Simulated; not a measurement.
# V_Al in AlN (P6_3mc), charge −3, part 2 of 2

How does the lattice of AlN (P6_3mc) respond to V_Al at charge −3, and which states lie at the filling edge? The model is a cell of 72 host atoms with 1 Al taken out.

Plane-wave PAW DFT, r2SCAN; relaxation and single points of a defect supercell at fixed charge in a uniform background.

So far: Set-up; Geometry, r2SCAN.

### Step 2. Geometry, r2SCAN (continued)

Level of this step: plane-wave PAW DFT, r2SCAN; relaxation of all atoms of a defect supercell at fixed charge in a uniform background; PAW set soft_1.

Step by step:

```tsv
step	energy less that of the first step (eV)	largest force component (eV/Å)
1	0.0000	3.7951
2	-3.5784	1.6258
3	-4.6434	0.2260
4	-4.6549	0.1140
5	-4.6545	0.0778
6	-4.6570	0.0378
7	-4.6574	0.0111
```

Relaxation step 5 was tried and not accepted.

The atoms that moved most (Å, from the sites as typed, ahead of the random displacement, the mean shift of all atoms taken out):

```tsv
atom	dx	dy	dz	length
N39	0.002	-0.001	0.300	0.300
N42	-0.001	0.169	-0.065	0.181
N11	-0.147	-0.083	-0.065	0.180
N34	0.138	-0.079	-0.064	0.171
Al37	0.000	0.000	-0.109	0.109
N35	0.003	-0.002	-0.071	0.071
N46	-0.002	0.052	0.011	0.053
Al40	0.000	-0.027	0.046	0.053
```

The largest force component ends at 0.0111 eV/Å, within the tolerance of 0.02 eV/Å. The energy fell by 4.66 eV, counted from the randomly displaced start.

The atoms nearest to the centre after the run:

```tsv
atom	distance (Å)
N34	2.051
N42	2.066
N11	2.073
N39	2.207
Al33	3.006
Al40	3.009
Al9	3.014
Al36	3.036
Al44	3.039
Al13	3.044
Al57	3.053
Al65	3.057
Al26	3.058
Al41	3.065
Al2	3.066
Al10	3.070
```

### Step 3. Levels and charges at this geometry

Defect states can disperse in a cell of this size, so the energy is taken again at a 2×2×2 shifted mesh, on the relaxed structure. This run also reports how far each state near the gap is spread.

The sampling is now a 2×2×2 shifted mesh.

qm3.point/input.yaml

```yaml
crystal:
  checkpoint: "../qm3.relax.run"
  host: checkpoint
total_charge: -3
basis:
  ecutwfc: 500
  xc_grid: 2
hamiltonian:
  xc: r2scan
  pseudopotentials: { kind: paw, paw: { folder: soft_1 } }
kpoints:
  mp_grid: { grid: [2, 2, 2], shift: [0.5, 0.5, 0.5] }
scf:
  occupations: { method: fermi_dirac, width: 0.01 }
  max_iter: 100
output:
  forces: true
  eigenvalues: true
  charged_corrections:
    epsilon: [4.49, 4.49, 4.72]
    static_epsilon: [8.15, 8.15, 9.65]
    defect_position: [0.444444, 0.555556, 0.499602]
  eigenstates: { localisation: true }
  populations: true
  band_densities: [{ bands: [v1, v1] }, { bands: [c1, c1] }]
  write_density: true
  write_potential: true
  volumetric_format: npy
checkpoint:
  read: "../qm3.relax.run"
  write: "../qm3.point.run"
  compress: false
  write_wavefunctions: false
  write_every: 100000
```

Command:

```bash
dft run input.yaml --threads 4 --pin off --max-ram 15073MiB --backend cpu --events-out ev --progress --plain --runs-dir out
```

Numbers of over 12 decimals in the logs are rounded to 6 here.

What it wrote:

```text
[...]
crystal.checkpoint: the structure is that of <dir>, a `relax` run, at its step 7: its result, under r2scan at a charge of -3 e; 71 atoms read, 0 with a starting moment; crystal.structure_sha256 for this input is
[...]
Crystal: 71 atoms, lattice volume = 748.907 Å³
Basis set: ecut = 500 eV, 18913 PW (Γ), exchange–correlation on 144×144×150 points (8 copies of the dense FFT grid, shifted against one another)
Bands: 215, of which v1, the nominal top of the filled ones, is band 144 counted from 1 (143 counted from 0)
Symmetry: 1 space group operations
[...]
k-points: 4 of 8 (time reversal used)
[...]
Stability of the state it starts from, as read at its close in the unpolarized treatment: not read negative (Ritz values of 1 − χ₀K, real part plus size of imaginary part, from 0.98 to 1.5, by its mixing steps under no symmetry)
[...]
SCF iter   6: F=-32851.687620 eV  HF=-32851.687620 eV  |F-HF|=1.49e-8  |Δ(HF+E_count)|=   3.29e-7  Δρ=2.89e-6  dr2=5.07e-8  dr2_τ=5.94e-9  ethr=3.47e-11  ⟨swp⟩=12.0  Hψ=6177  notcnv=0
SCF 1 converged in 6 iterations: F = -32851.687620 eV  dr2 = 5.07e-8
[...]
SCF converged after 6 iterations
Free energy (F): -32851.687620 eV
[...]
Internal energy: -32851.687620 eV  (E = F + TS)
E sigma→0 (E₀):  -32851.687620 eV
Fermi energy:    10.163487 eV
[...]
--- Forces (eV/Å), atoms counted from 1 ---
  atom   1  Al     0.01824880    -0.01835032    -0.03005245
  atom   2  Al    -0.02607865     0.01510285    -0.02113445
  [... 6 atoms left out ...]
  atom   9  Al     0.01055550    -0.03077545    -0.01581936
  [... 1 atom left out ...]
  atom  11  N     -0.00974090    -0.02241680    -0.01192486
  [... 1 atom left out ...]
  atom  13  Al     0.02877795    -0.00806283    -0.01222318
  [... 19 atoms left out ...]
  atom  33  Al     0.02552074    -0.01729261    -0.01653291
  atom  34  N      0.07705404    -0.04883374     0.01444860
  [... 1 atom left out ...]
  atom  36  Al     0.02583223    -0.01836845    -0.01505277
  [... 2 atoms left out ...]
  atom  39  N     -0.04407112     0.03470178     0.08138750
  atom  40  Al     0.02950301     0.00187637    -0.01706509
  [... 1 atom left out ...]
  atom  42  N      0.01232689     0.01329666    -0.01245571
  [... 1 atom left out ...]
  atom  44  Al     0.01726845    -0.02714851    -0.01109962
  [... 27 atoms left out ...]
  max |Σ_I F_I| component: 5.17e-2 eV/Å
[...]
F Makov-Payne    = n/a  (the rows are of the electrons' constant alone; dft place-levels tells what screens the charge)
[...]
--- Band table (eV) ---
[...]
[... further k-points left out ...]
--- Löwdin populations: 71 sites ---
  site symbol       q [e]
     0     Al      1.8932
     1     Al      1.8916
  [... 6 atoms left out ...]
     8     Al      1.8977
  [... 1 atom left out ...]
    10      N      6.1164
  [... 1 atom left out ...]
    12     Al      1.8801
  [... 19 atoms left out ...]
    32     Al      1.8983
    33      N      6.1148
  [... 1 atom left out ...]
    35     Al      1.8802
  [... 2 atoms left out ...]
    38      N      6.1216
    39     Al      1.8977
  [... 1 atom left out ...]
    41      N      6.1166
  [... 1 atom left out ...]
    43     Al      1.8801
  [... 27 atoms left out ...]
  spilling = 0.008930 (of n_electrons = 288.000000)
--- Band densities, each state counted as filled ---
  window                                       electrons  max residual (eV)  cut levels
  bands: [v1, v1]                               2.000000             2.4e-9           0
  bands: [c1, c1]                               2.000000             1.4e-4           0
```

Wall time 66 s (4 threads of Arm Neoverse V2, shared host); peak memory 3.8 GiB.

Under r2SCAN at a 2×2×2 shifted mesh the largest force component on this structure is 0.08 eV/Å.

States next to the filling edge at the first k-point, on the run's own zero (eigenstates.tsv). The participation number counts the atoms that a state is spread over, of 71; bands count from 0.

```tsv
spin	band	energy (eV)	occupation	participation	largest share on	share
both	138	6.451	2.00	15.8	N42	0.15
both	139	6.483	2.00	21.8	N11	0.12
both	140	7.024	2.00	9.7	N39	0.19
both	141	7.619	2.00	6.6	N11	0.25
both	142	7.882	2.00	6.0	N39	0.32
both	143	8.091	2.00	4.7	N34	0.39
both	144	12.536	0.00	59.1	Al22	0.04
both	145	12.614	0.00	60.4	Al45	0.03
both	146	12.739	0.00	61.8	N62	0.03
both	147	12.797	0.00	60.5	Al22	0.03
both	148	12.896	0.00	58.5	Al29	0.03
```

Under r2SCAN at the first k-point of a 2×2×2 shifted mesh, the highest filled state is spread over 5 of 71 atoms, and the lowest empty one, 4.45 eV above it, is spread over 59 of 71 atoms.

Löwdin populations of the atoms near the centre, and their excess over far atoms of the same element, which can also hold differences between inequivalent host sites (the log counts sites from 0):

```tsv
atom	distance from the centre (Å)	electrons	excess
N34	2.05	6.115	0.026
N42	2.07	6.117	0.028
N11	2.07	6.116	0.028
N39	2.21	6.122	0.033
Al33	3.01	1.898	0.010
Al40	3.01	1.898	0.009
Al9	3.01	1.898	0.009
Al36	3.04	1.880	-0.008
```

Smooth density of the highest filled band in the ac plane at fractional y = 0.556, through the centre, with atoms of Al and N within 0.45 Å of it.

Values in units of 1e-2 Å⁻³, 13 rows by 16 columns, each cell a mean:
```
0.0 0.0 0.0 0.0 0.0 0.0 0.0 0.0 0.0 0.0 0.0 0.0 0.0 0.0 0.0 0.0
0.0 0.0 0.0 0.0 0.0 0.0 0.0 0.0 0.0 0.0 0.0 0.0 0.0 0.0 0.0 0.0
0.0 0.0 0.0 0.0 0.0 0.1 0.1 0.0 0.0 0.0 0.0 0.0 0.0 0.0 0.0 0.0
0.0 0.1 0.1 0.0 0.0 0.1 0.3 0.3 0.2 0.0 0.0 0.0 0.1 0.0 0.0 0.0
0.0 0.1 0.1 0.0 0.0 0.0 0.0 0.0 0.0 0.0 0.0 0.0 0.1 0.0 0.0 0.0
0.0 0.0 0.0 0.3 0.6 0.4 0.1 0.0 0.2 0.4 0.3 0.1 0.0 0.0 0.0 0.0
0.3 0.1 0.1 0.9 2.8 1.9 0.3 0.1 0.8 2.1 1.3 0.2 0.0 0.2 0.2 0.1
0.3 0.1 0.2 0.4 2.7 2.3 0.4 0.1 1.0 2.3 0.9 0.1 0.1 0.2 0.2 0.1
0.0 0.0 0.1 0.0 0.5 0.6 0.1 0.0 0.3 0.5 0.1 0.0 0.0 0.0 0.0 0.0
0.0 0.2 0.2 0.1 0.1 0.1 0.0 0.0 0.1 0.0 0.0 0.1 0.2 0.0 0.0 0.0
0.0 0.3 0.4 0.1 0.0 0.1 0.5 0.6 0.3 0.0 0.0 0.2 0.4 0.1 0.0 0.0
0.1 0.2 0.1 0.0 0.0 0.1 0.1 0.0 0.1 0.0 0.0 0.0 0.1 0.1 0.0 0.0
0.0 0.0 0.0 0.0 0.0 0.0 0.0 0.0 0.0 0.0 0.0 0.0 0.0 0.0 0.0 0.0
```
Columns run along a (9.3 Å), rows up along c (10.0 Å). Atoms in or near the plane, at fractional coordinates: Al at (0.11, 0.50), N at (0.11, 0.19), Al at (0.11, 0.00), N at (0.11, 0.69), N at (0.44, 0.18), Al at (0.44, 0.99), N at (0.44, 0.72), Al at (0.77, 0.50), N at (0.78, 0.19), Al at (0.78, 0.00), N at (0.78, 0.69).

Smooth density of the lowest empty band in the ac plane at fractional y = 0.556, through the centre, with atoms of Al and N within 0.45 Å of it.

Values in units of 1e-2 Å⁻³, 13 rows by 16 columns, each cell a mean:
```
0.2 0.3 0.3 0.1 0.0 0.1 0.1 0.1 0.1 0.1 0.1 0.2 0.2 0.2 0.2 0.2
0.5 0.7 0.6 0.3 0.1 0.1 0.1 0.1 0.1 0.1 0.2 0.3 0.4 0.3 0.3 0.4
0.5 0.2 0.2 0.2 0.2 0.1 0.1 0.2 0.1 0.2 0.2 0.1 0.1 0.2 0.6 0.9
0.2 2.1 1.1 0.1 0.1 0.1 0.4 0.8 0.2 0.1 0.1 0.5 1.7 0.7 0.2 0.3
0.1 0.7 0.4 0.1 0.2 0.1 0.1 0.1 0.0 0.1 0.2 0.3 0.6 0.4 0.1 0.1
0.3 0.2 0.2 0.2 0.1 0.1 0.0 0.0 0.0 0.1 0.2 0.2 0.1 0.1 0.2 0.3
0.2 0.1 0.1 0.1 0.0 0.0 0.0 0.0 0.0 0.0 0.1 0.1 0.0 0.1 0.1 0.1
0.1 0.1 0.1 0.0 0.0 0.0 0.0 0.0 0.0 0.0 0.0 0.1 0.1 0.1 0.1 0.1
0.3 0.2 0.1 0.1 0.1 0.1 0.1 0.0 0.1 0.3 0.2 0.1 0.1 0.1 0.3 0.5
0.2 0.4 0.3 0.2 0.2 0.1 0.2 0.2 0.2 0.4 0.3 0.2 0.4 0.3 0.3 0.5
0.2 1.9 1.0 0.1 0.2 0.1 0.8 1.5 0.3 0.1 0.1 0.4 1.7 0.8 0.1 0.2
0.3 0.3 0.3 0.2 0.2 0.1 0.2 0.3 0.1 0.2 0.3 0.2 0.3 0.2 0.4 0.5
0.7 0.2 0.1 0.2 0.2 0.2 0.1 0.1 0.3 0.4 0.3 0.2 0.1 0.3 0.7 0.8
```
Columns run along a (9.3 Å), rows up along c (10.0 Å). Atoms in or near the plane, at fractional coordinates: Al at (0.11, 0.50), N at (0.11, 0.19), Al at (0.11, 0.00), N at (0.11, 0.69), N at (0.44, 0.18), Al at (0.44, 0.99), N at (0.44, 0.72), Al at (0.77, 0.50), N at (0.78, 0.19), Al at (0.78, 0.00), N at (0.78, 0.69).

Electrostatic potential energy in the ac plane at fractional y = 0.556, through the centre, with atoms of Al and N within 0.45 Å of it. With pseudopotentials it is smooth inside the atoms' cores, unlike the true potential.

Values in eV, 13 rows by 16 columns, each cell a mean:
```
  0  -1  -2   2   9   3  -2   3  -3   8   7  -3   1  -3   6   8
  9   6   6   9  10   9   6   4   8   9   9   8   5   7   9   9
  7   8   9   6   2   6   4  -1   7   3   4   8   8   9   4   2
  2 -24 -21   3   0   4 -20 -32  -4   1   2  -4 -27 -12   3   0
  7 -16 -13   8   9  11   7   2  11  10   9   1 -20  -5   9   9
  4  -2  -2   4  11  14  15  16  15  13   9  -1  -1  -1   8  10
 -2   7   8  -1  12  15  16  16  16  14   7  -2  13  -2   5   9
  6  -1  -1   7  12  14  15  15  15  13  10   3  -2   2   9  10
  8  10  10   9   7   9  12  13  11   8   8  10  10   9   7   6
  5  -4  -2   4  -3   3   3  -2   5  -1   0   4  -6   2   1  -2
  2 -30 -26   5   5   6 -20 -32  -3   6   6  -6 -33 -16   7   5
  7  -4  -2   8  10  10   1  -6   7  10  10   4  -6   1   9  10
 -3   5   2   0   9   3  -2   4  -3   8   7  -4   8  -2   4   8
```
Columns run along a (9.3 Å; values clipped at the 3rd and 97th percentile), rows up along c (10.0 Å). Atoms in or near the plane, at fractional coordinates: Al at (0.11, 0.50), N at (0.11, 0.19), Al at (0.11, 0.00), N at (0.11, 0.69), N at (0.44, 0.18), Al at (0.44, 0.99), N at (0.44, 0.72), Al at (0.77, 0.50), N at (0.78, 0.19), Al at (0.78, 0.00), N at (0.78, 0.69).

From the caveats of place-levels on the r2SCAN run of this state at a 2×2×2 shifted mesh, each cut to its opening words:

- charge −3: it parts from the run that its charge is read beside by 3 carriers, of which the mean alone is read, by its potential at epsilon [4.49, 4.49, 4.72], taken for [...]
- charge −3: its alignment with the host at atomic sites is doubtful: the mean over the far sites moves by +0.0579 eV from their farther parts to their nearer, more than [...]

### Step 4. Results

```yaml
charge: −3
total_moment: none, the run has no spin polarisation
energy_gained_in_the_first_finished_relaxation_of_this_state_as_set_up: 4.66 eV, from the randomly displaced start
largest_displacement_from_the_ideal_sites: 0.30 Å
atoms_nearest_to_the_centre: N 2.05, N 2.07, N 2.07, N 2.21, Al 3.01, Al 3.01, Al 3.01, Al 3.04, Al 3.04, Al 3.04, Al 3.05, Al 3.06, Al 3.06, Al 3.07 Å
correction_by_place_levels_image_charge_and_alignment_r2scan: 3.05 eV
highest_filled_state_at_the_first_k_point: spread over 5 of 71 atoms
lowest_empty_state_at_the_first_k_point: 4.45 eV above it, spread over 59 of 71 atoms
```

What this shows: At charge −3 the cell relaxes by 4.66 eV from its start (a figure that depends in part on that start) in its first finished relaxation; after the last one (r2SCAN) atoms stand up to 0.30 Å from the ideal sites; at the first k-point the highest filled state is spread over 5 of 71 atoms and the lowest empty one lies 4.45 eV above it. place-levels (r2SCAN) holds charge −3 at 0 μB, and puts (−2/−3) at 2.65 eV above the valence top, with a gap of 4.88 eV. The energy fell by 4.657 eV from the randomly displaced start; against the sites as typed, N39 ends farthest off, by 0.30 Å, once the mean shift is taken out. Against a neutral run at the same places, place-levels reads the difference in charge as narrow (1.31 Å where it is widest against the cell, wide from 1.40 Å); the carrier so read can be that of either run. What this leaves open: r2SCAN makes the gap too small and tends to spread out bound carriers.

[Logs are printed without paths, hosts, clocks, repeated set-up lines and the standing remarks that a program may print on its own settings, such as how far it seeks lower states.]

[Hosts, paths, dates, database ids (printed as entryN), source tags and the programs' standing remarks are cut or masked in the printed files.]

[A defect's name tells the site on which it was built; relaxed atoms can leave that site.]

[For some hosts the program warned that the k-mesh of the response run may be too coarse for force constants and the static dielectric constant; such warnings are not shown here.]
